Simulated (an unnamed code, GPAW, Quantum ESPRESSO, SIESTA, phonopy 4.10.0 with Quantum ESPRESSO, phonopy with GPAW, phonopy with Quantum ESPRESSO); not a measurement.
**H (I4/mmm): bases and programs for finite displacements**

Wanted: supercells of H (I4/mmm) of one size, with several sources of forces.

Main program and level: Quantum ESPRESSO 7.5; DFT LDA, scalar-relativistic, plane waves, PseudoDojo norm-conserving pseudopotentials (first level).

Report form: the programs' logs are mostly left out.

## 1. Starting point

The structure is tetragonal, space group I4/mmm (No. 139). The conventional cell has a = 3.383 Å, b = 3.383 Å, c = 4.117 Å, α = 90.00°, β = 90.00°, γ = 90.00°. Nearest to H lie 1 H at 0.74 Å.

## 2. A probe with smearing

A cheap run with smearing and empty bands tells whether the crystal has a gap, which sets the smearing width and the k meshes later on.

This step: DFT LDA, scalar-relativistic, plane waves, PAW; PAW set soft_1 (unnamed code).

Input file input.yaml:

```yaml
crystal:
  lattice:
    - [-1.69153447, 1.69153447, 2.05847399]
    - [1.69153447, -1.69153447, 2.05847399]
    - [1.69153447, 1.69153447, -2.05847399]
  atoms:
    - { symbol: H, position: [0.90986229, 0.90986229, 0.0] }
    - { symbol: H, position: [0.09013771, 0.09013771, 0.0] }
kpoints:
  mp_grid: { grid: [8, 8, 8] }
hamiltonian:
  xc: lda
  pseudopotentials: { kind: paw, paw: { folder: soft_1 }, xc_functional: pbe }
scf:
  occupations: { method: gaussian, width: 0.1 }
output:
  forces: true
  stress: true
  eigenvalues: true
```

Started as:

```bash
> dft run input.yaml --threads 4 --pin off --max-ram 9216MiB --backend cpu --events-out ev --progress --plain --runs-dir out
```

Wall time 0.37 s (4 threads of Intel Xeon Platinum 8259CL at 2.50GHz (Skylake/Cascade Lake), shared host); peak memory 0.27 GiB; 0.93 s of CPU time.

Worked out from the results:

```
pressure          : 0.9489 GPa
gap on the k-mesh : 8.303 eV
volume per atom   : 11.78 Å³
```

A gap of 8.3 eV opens on this mesh, so the crystal is taken as an insulator; the start stands at 0.95 GPa.

## 3. The level's own cell, Quantum ESPRESSO LDA

A level has its own equilibrium cell, which is sought here; levels that aren't relaxed below take the first one's cell. Plane waves with PseudoDojo NC potentials: the basis doesn't move with the atoms and converges with the cutoff.

This step: DFT LDA, scalar-relativistic, plane waves, PseudoDojo norm-conserving pseudopotentials (Quantum ESPRESSO 7.5).

Input file relax.py:

```python
import os
import numpy as np
from ase.io import read, write
from ase.calculators.espresso import Espresso, EspressoProfile
from ase.constraints import FixSymmetry
from ase.optimize import BFGS
from ase.filters import FrechetCellFilter

def calculator(label):
    return Espresso(profile=EspressoProfile(command='mpirun -n 4 pw.x -nk 4', pseudo_dir=os.path.abspath('pseudo')), directory=label,
                    pseudopotentials={'H': 'H.upf'}, kpts=(8, 8, 8),
                    input_data=dict(ecutwfc=77.0, ecutrho=308.0, occupations='smearing', smearing='gaussian', degauss=0.002, conv_thr=1e-10,
                                    mixing_beta=0.7, electron_maxstep=200, tprnfor=True, tstress=True))

atoms = read('POSCAR')
atoms.set_constraint(FixSymmetry(atoms, symprec=1e-3))
atoms.calc = calculator('relax')
opt = BFGS(FrechetCellFilter(atoms), trajectory='relax.traj')
if not opt.run(fmax=0.002, steps=80):
    raise RuntimeError('relaxation not converged')
print('cell', atoms.cell.cellpar().round(4), 'volume per atom', round(atoms.get_volume() / len(atoms), 4))
```

Input file POSCAR:

```
H 
 1.0000000000000000
    -1.6915344699999999    1.6915344699999999    2.0584739900000000
     1.6915344699999999   -1.6915344699999999    2.0584739900000000
     1.6915344699999999    1.6915344699999999   -2.0584739900000000
 H  
   2
Direct
  0.9098622899999999  0.9098622900000001 -0.0000000000000000
  0.0901377100000000  0.0901377100000000 -0.0000000000000000
```

Started as:

```bash
> python relax.py
```

The steps of the relaxation:

```tsv
step	energy less that of the first step (eV)	largest force (eV/Å)	volume (Å³)
1	0.0000	0.9183	23.56
2	-0.0120	0.0234	23.59
3	-0.0121	0.0026	23.56
4	-0.0132	0.1517	23.24
5	-0.0150	0.3096	22.59
6	-0.0204	0.6034	20.58
7	-0.0277	0.8554	17.49
8	-0.0344	0.7109	15.94
9	-0.0420	0.1425	15.30
10	-0.0423	0.0043	15.36
11	-0.0423	0.0036	15.29
12	-0.0423	0.0056	15.29
13	-0.0424	0.0342	15.20
14	-0.0425	0.0633	15.10
15	-0.0428	0.1004	14.96
16	-0.0431	0.1031	14.89
17	-0.0434	0.0546	15.04
18	-0.0435	0.0046	15.22
19	-0.0435	0.0005	15.21
```

```tsv
cell as run	before	after	change
a (Å)	3.156	2.768	-12.3 %
b (Å)	3.156	2.768	-12.3 %
c (Å)	3.156	2.768	-12.3 %
α (°)	115.18	119.01	+3.3 %
β (°)	115.18	119.01	+3.3 %
γ (°)	98.58	91.72	-7.0 %
volume (Å³/atom)	11.78	7.61	-35.4 %
```

The atoms that moved most (Å, as changes of fractional coordinates times the final cell):

```tsv
atom	dx	dy	dz	length
H1	0.000	0.000	-0.038	0.038
H2	0.000	0.000	0.038	0.038
```

The relaxed structure:

```cif
data_structure
_symmetry_space_group_name_H-M 'P 1'
_symmetry_Int_Tables_number 1
_cell_length_a 2.7681
_cell_length_b 2.7681
_cell_length_c 2.7681
_cell_angle_alpha 119.012
_cell_angle_beta 119.012
_cell_angle_gamma 91.720
_cell_volume 15.21
loop_
_atom_site_label
_atom_site_type_symbol
_atom_site_fract_x
_atom_site_fract_y
_atom_site_fract_z
_atom_site_occupancy
H1 H 0.90013 0.90013 0.00000 1
H2 H 0.09987 0.09987 0.00000 1
```

Worked out from the results:

* volume per atom: 7.607 Å³

The cutoff is raised for this step, since the stress converges more slowly than the forces and a low one would shrink the cell.

## 4. Forces on displaced supercells, Quantum ESPRESSO LDA (own cell)

Moving one atom of a 2×2×2 supercell by 0.02 Å and reading all forces gives a row of force constants; symmetry keeps the number of cells small.

Input file forces.py:

```python
import os
import numpy as np
from ase.io import read, write
from ase.calculators.espresso import Espresso, EspressoProfile
from glob import glob

def calculator(label):
    return Espresso(profile=EspressoProfile(command='mpirun -n 4 pw.x -nk 4', pseudo_dir=os.path.abspath('pseudo')), directory=label,
                    pseudopotentials={'H': 'H.upf'}, kpts=(4, 4, 4),
                    input_data=dict(ecutwfc=62.0, ecutrho=248.0, occupations='smearing', smearing='gaussian', degauss=0.002, conv_thr=1e-10,
                                    mixing_beta=0.7, electron_maxstep=200, tprnfor=True, tstress=False))

forces = []
for name in sorted(glob('POSCAR-*')):
    atoms = read(name, format='vasp')
    atoms.calc = calculator(name.replace('POSCAR', 'disp'))
    forces.append(atoms.get_forces())
    print(name, 'energy', round(atoms.get_potential_energy(), 6), 'eV  largest force', round(float(abs(forces[-1]).max()), 5), 'eV/A', flush=True)
np.save('forces.npy', np.array(forces))
```

Input file POSCAR:

```
H 
 1.0000000000000000
    -1.4046469999999995    1.4046470000000020    1.9277262000000002
     1.4046470000000002   -1.4046470000000006    1.9277262000000002
     1.4046470000000004    1.4046470000000013   -1.9277261999999993
 H  
   2
Direct
  0.9001298999999999  0.9001298999999999 -0.0000000000000001
  0.0998701000000000  0.0998701000000000 -0.0000000000000000
```

Input file displace.py:

```python
import phonopy
from phonopy.interface.calculator import read_crystal_structure, write_supercells_with_displacements

cell, info = read_crystal_structure('POSCAR', interface_mode='vasp')
ph = phonopy.Phonopy(cell, supercell_matrix=[2, 2, 2], primitive_matrix='P')
ph.generate_displacements(distance=0.02)
write_supercells_with_displacements('vasp', ph.supercell, ph.supercells_with_displacements)
ph.save('phonopy_disp.yaml')
print(len(ph.supercells_with_displacements), 'displaced supercells of', len(ph.supercell), 'atoms')
```

Started as:

```bash
> python displace.py
> python forces.py
```

The largest force components lie between 0.42 and 0.45 eV/Å.

## 5. Force constants by phonopy, Quantum ESPRESSO LDA (own cell)

Forces over shifts give the constants, symmetry fills in the rest, and the drift of the forces is removed so that the acoustic modes vanish at Γ. Only wavevectors that fit the supercell are exact.

Input file phonons.py:

```python
import numpy as np
import phonopy

ph = phonopy.load('phonopy_disp.yaml', produce_fc=False, is_nac=False)
f = np.load('forces.npy')
ph.forces = f - f.mean(axis=1, keepdims=True)
ph.produce_force_constants()
ph.symmetrize_force_constants()
ph.run_mesh([2, 2, 2], is_gamma_center=True)
for q, w, x in zip(ph.mesh.qpoints, ph.mesh.weights, ph.mesh.frequencies):
    print('q', np.round(q, 4), 'weight', w, 'THz', np.round(x, 3))
ph.run_mesh([15, 15, 15], is_gamma_center=True)
ph.run_thermal_properties(temperatures=[100, 300], cutoff_frequency=0.05)
for t, F, S, C in zip(*ph.thermal_properties.thermal_properties):
    print(f'T {t:.0f} K  F {F:.3f} kJ/mol  S {S:.3f} J/K/mol  Cv {C:.3f} J/K/mol')
```

Started as:

```bash
> python phonons.py
```

Numbers from this step:

| Item | Value |
| --- | --- |
| share of modes beyond 3i cm⁻¹ on the dense interpolated mesh | 0.1666 |
| lowest frequency on the path | -244.7 cm⁻¹ |
| highest optical zone-centre mode (no LO-TO term) | 4076 cm⁻¹ |
| lowest optical zone-centre mode | 172.3 cm⁻¹ |
| lowest mode on the q mesh (acoustic ones at the zone centre apart) | -244.7 cm⁻¹ |

No LO-TO term; unit eigenvectors of the mass-weighted matrix. Modes at Γ:

```tsv
mode	frequency (cm⁻¹)
1	0.0
2	0.0
3	0.0
4	172.3
5	172.3
6	4075.6
```

Displacements in mode 5 (172.3 cm⁻¹), the largest set to 1:
```
H1   1.00  0.01  0.00
H2  -1.00 -0.01  0.00
```

Displacements in mode 6 (4075.6 cm⁻¹), the largest set to 1:
```
H1   0.00  0.00  1.00
H2   0.00  0.00 -1.00
```

Frequencies (cm⁻¹) at each irreducible wavevector; negative means imaginary. Frequencies by wavevector:

```tsv
q (fractions)	star	mode 1	mode 2	mode 3	mode 4	mode 5	mode 6
0 0 0	1	0	0	0	172.3	172.3	4076
-0.5 0 0	4	-104.6	193	196.3	250.9	337.6	4101
0.5 -0.5 0	2	-244.7	262.3	272.1	294	333.4	4101
-0.5 -0.5 0.5	1	-232.2	-232.2	272.5	272.5	344.6	4134
```

Phonopy, no LO-TO term. Phonon branches along the path, in cm⁻¹:

```tsv
point	branch 1	branch 2	branch 3	branch 4	branch 5	branch 6
Γ	0	0	0	172	172	4076
halfway	-129	186	196	236	241	4088
X	-245	262	272	294	333	4101
halfway	-193	222	273	320	340	4100
P	100	100	273	341	341	4098
halfway	-21	151	242	301	337	4100
N	-105	193	196	251	338	4101
halfway	21	118	166	219	246	4088
Γ	0	0	0	172	172	4076
halfway	-130	-130	244	255	255	4103
M	-232	-232	272	272	345	4134
halfway	-233	-212	268	280	340	4132
S	-233	-146	256	296	328	4126
jump to S0	-233	-146	256	296	328	4126
halfway	-135	161	182	240	260	4093
Γ	0	0	0	172	172	4076
jump to X	-245	262	272	294	333	4101
halfway	-243	247	264	289	324	4106
R	-238	92	268	302	316	4119
jump to G	-238	92	268	302	316	4119
halfway	-234	-190	271	281	336	4130
M	-232	-232	272	272	345	4134
```

The thermal lines of the log leave the imaginary modes out and are not taken as results.

The lowest mode on the 2×2×2 mesh, acoustic ones at Γ apart, is imaginary, 245i cm⁻¹.

## 6. Relaxing the cell, SIESTA LDA SZ

A level has its own equilibrium cell, which is sought here; levels that aren't relaxed below take the first one's cell. Strictly confined atomic orbitals (SZ) keep the basis small; forces then carry an error of the basis and a ripple from the real-space grid.

This step: DFT LDA, numerical atomic orbitals (SZ), PseudoDojo norm-conserving pseudopotentials converted to PSML (SIESTA 5.4.2).

Input file relax.py:

```python
import os
import numpy as np
from ase.io import read, write
from ase.units import Rydberg
from ase.calculators.siesta import Siesta
from ase.calculators.siesta.parameters import Species
from ase.constraints import FixSymmetry
from ase.optimize import BFGS
from ase.filters import FrechetCellFilter

def calculator(label):
    return Siesta(label='siesta', directory=label, command='mpirun -n 4 siesta < PREFIX.fdf > PREFIX.out', xc='PW92', basis_set='SZ',
                  energy_shift=0.002 * Rydberg, mesh_cutoff=800 * Rydberg, spin='non-polarized', pseudo_path=os.path.abspath('pseudo'), symlink_pseudos=True,
                  species=[Species(symbol=e, basis_set='SZ', pseudopotential=e + '.psml') for e in ['H']],
                  fdf_arguments={'kgrid.MonkhorstPack': ['10 0 0 0.0', '0 10 0 0.0', '0 0 10 0.0'], 'SCF.DM.Tolerance': 1e-6, 'MaxSCFIterations': 200, 'SCF.MustConverge': True,
                                 'ElectronicTemperature': '0.01 eV', 'SCF.Mixer.Weight': 0.2, 'SCF.Mixer.History': 8, 'Diag.ParallelOverK': True,
                                 'Grid.CellSampling': ['0.5 0.5 0.0', '0.5 0.0 0.5', '0.0 0.5 0.5']})

atoms = read('POSCAR')
atoms.set_constraint(FixSymmetry(atoms, symprec=1e-3))
atoms.calc = calculator('relax')
opt = BFGS(FrechetCellFilter(atoms), trajectory='relax.traj')
if not opt.run(fmax=0.002, steps=80):
    raise RuntimeError('relaxation not converged')
print('cell', atoms.cell.cellpar().round(4), 'volume per atom', round(atoms.get_volume() / len(atoms), 4))
```

POSCAR is that of step 4.

Started as:

```bash
> python relax.py
```

The run ended with an error: “Errorcode: 1”.

The program stopped before it gave forces, so this level gives no phonons.

## 7. Relaxing the atoms, GPAW LDA dzp

The cell is kept, and the atoms are brought to rest at this level, so that the force constants belong to its own geometry. Atomic orbitals (dzp) on a grid make a smaller and less complete basis than plane waves.

This step: DFT LDA, scalar-relativistic, numerical atomic orbitals (dzp), GPAW PAW setups (GPAW 26.7.0).

Input file relax.py:

```python
import os
import numpy as np
from ase.io import read, write
from gpaw import GPAW, FermiDirac
from ase.constraints import FixSymmetry
from ase.optimize import BFGS

def calculator(label):
    return GPAW(mode='lcao', basis='dzp', h=0.14, xc='LDA', kpts={'size': (10, 10, 10), 'gamma': True},
                occupations=FermiDirac(0.01), convergence={'density': 1e-7}, maxiter=200, txt=label + '.txt')

atoms = read('POSCAR')
atoms.set_constraint(FixSymmetry(atoms, symprec=1e-3))
atoms.calc = calculator('relax')
opt = BFGS(atoms, trajectory='relax.traj')
if not opt.run(fmax=0.002, steps=80):
    raise RuntimeError('relaxation not converged')
print('cell', atoms.cell.cellpar().round(4), 'volume per atom', round(atoms.get_volume() / len(atoms), 4))
```

POSCAR is that of step 6.

Started as:

```bash
> mpirun -n 4 gpaw python relax.py
```

The steps of the relaxation:

```tsv
step	energy less that of the first step (eV)	largest force (eV/Å)
1	0.0000	0.8372
2	-0.0106	0.0608
3	-0.0106	0.0043
4	-0.0106	0.0000
```

The atoms that moved most (Å):

```tsv
atom	dx	dy	dz	length
H1	0.000	0.000	-0.013	0.013
H2	0.000	0.000	0.013	0.013
```

Final coordinates:

```
H
1.0
    -1.40465    1.40465    1.92773
     1.40465   -1.40465    1.92773
     1.40465    1.40465   -1.92773
H
2
Direct
  0.89677 0.89677 0.00000
  0.10323 0.10323 0.00000
```

The free energy falls by 5.3 meV an atom, and the optimiser's largest gradient ends at 3.4e-5 eV/Å.

## 8. Displaced cells, GPAW LDA dzp

Input file forces.py:

```python
import os
import numpy as np
from ase.io import read, write
from gpaw import GPAW, FermiDirac
from glob import glob
from ase.parallel import parprint, world

def calculator(label):
    return GPAW(mode='lcao', basis='dzp', h=0.14, xc='LDA', kpts={'size': (5, 5, 5), 'gamma': True},
                occupations=FermiDirac(0.01), convergence={'density': 1e-7}, maxiter=200, txt=label + '.txt')

forces = []
for name in sorted(glob('POSCAR-*')):
    atoms = read(name, format='vasp')
    atoms.calc = calculator(name.replace('POSCAR', 'disp'))
    forces.append(atoms.get_forces())
    parprint(name, 'energy', round(atoms.get_potential_energy(), 6), 'eV  largest force', round(float(abs(forces[-1]).max()), 5), 'eV/A', flush=True)
if world.rank == 0:
    np.save('forces.npy', np.array(forces))
```

POSCAR, as its differences from that of step 7:

```diff
@@ -8,3 +8,3 @@
 Direct
-  0.9001298999999999  0.9001298999999999 -0.0000000000000001
-  0.0998701000000000  0.0998701000000000 -0.0000000000000000
+  0.8967662000000000  0.8967662000000000  0.0000000000000001
+  0.1032338000000000  0.1032338000000000 -0.0000000000000000
```

displace.py is that of step 4.

Started as:

```bash
> python displace.py
> mpirun -n 4 gpaw python forces.py
```

Numbers from this step:

| Item | Value |
| --- | --- |
| net force left over, by displaced cell | 0.00734, 0.00497 eV/Å |

The largest force components lie between 0.41 and 0.44 eV/Å.

[end of part 1 of 2]

[Host names and launcher messages were left out of these logs when they were recorded.]

[Logs are printed without paths, hosts, clocks, repeated set-up lines and the standing remarks that a program may print on its own settings, such as how far it seeks lower states.]

[Hosts, paths, dates, database ids (printed as entryN), source tags and the programs' standing remarks are cut or masked in the printed files.]
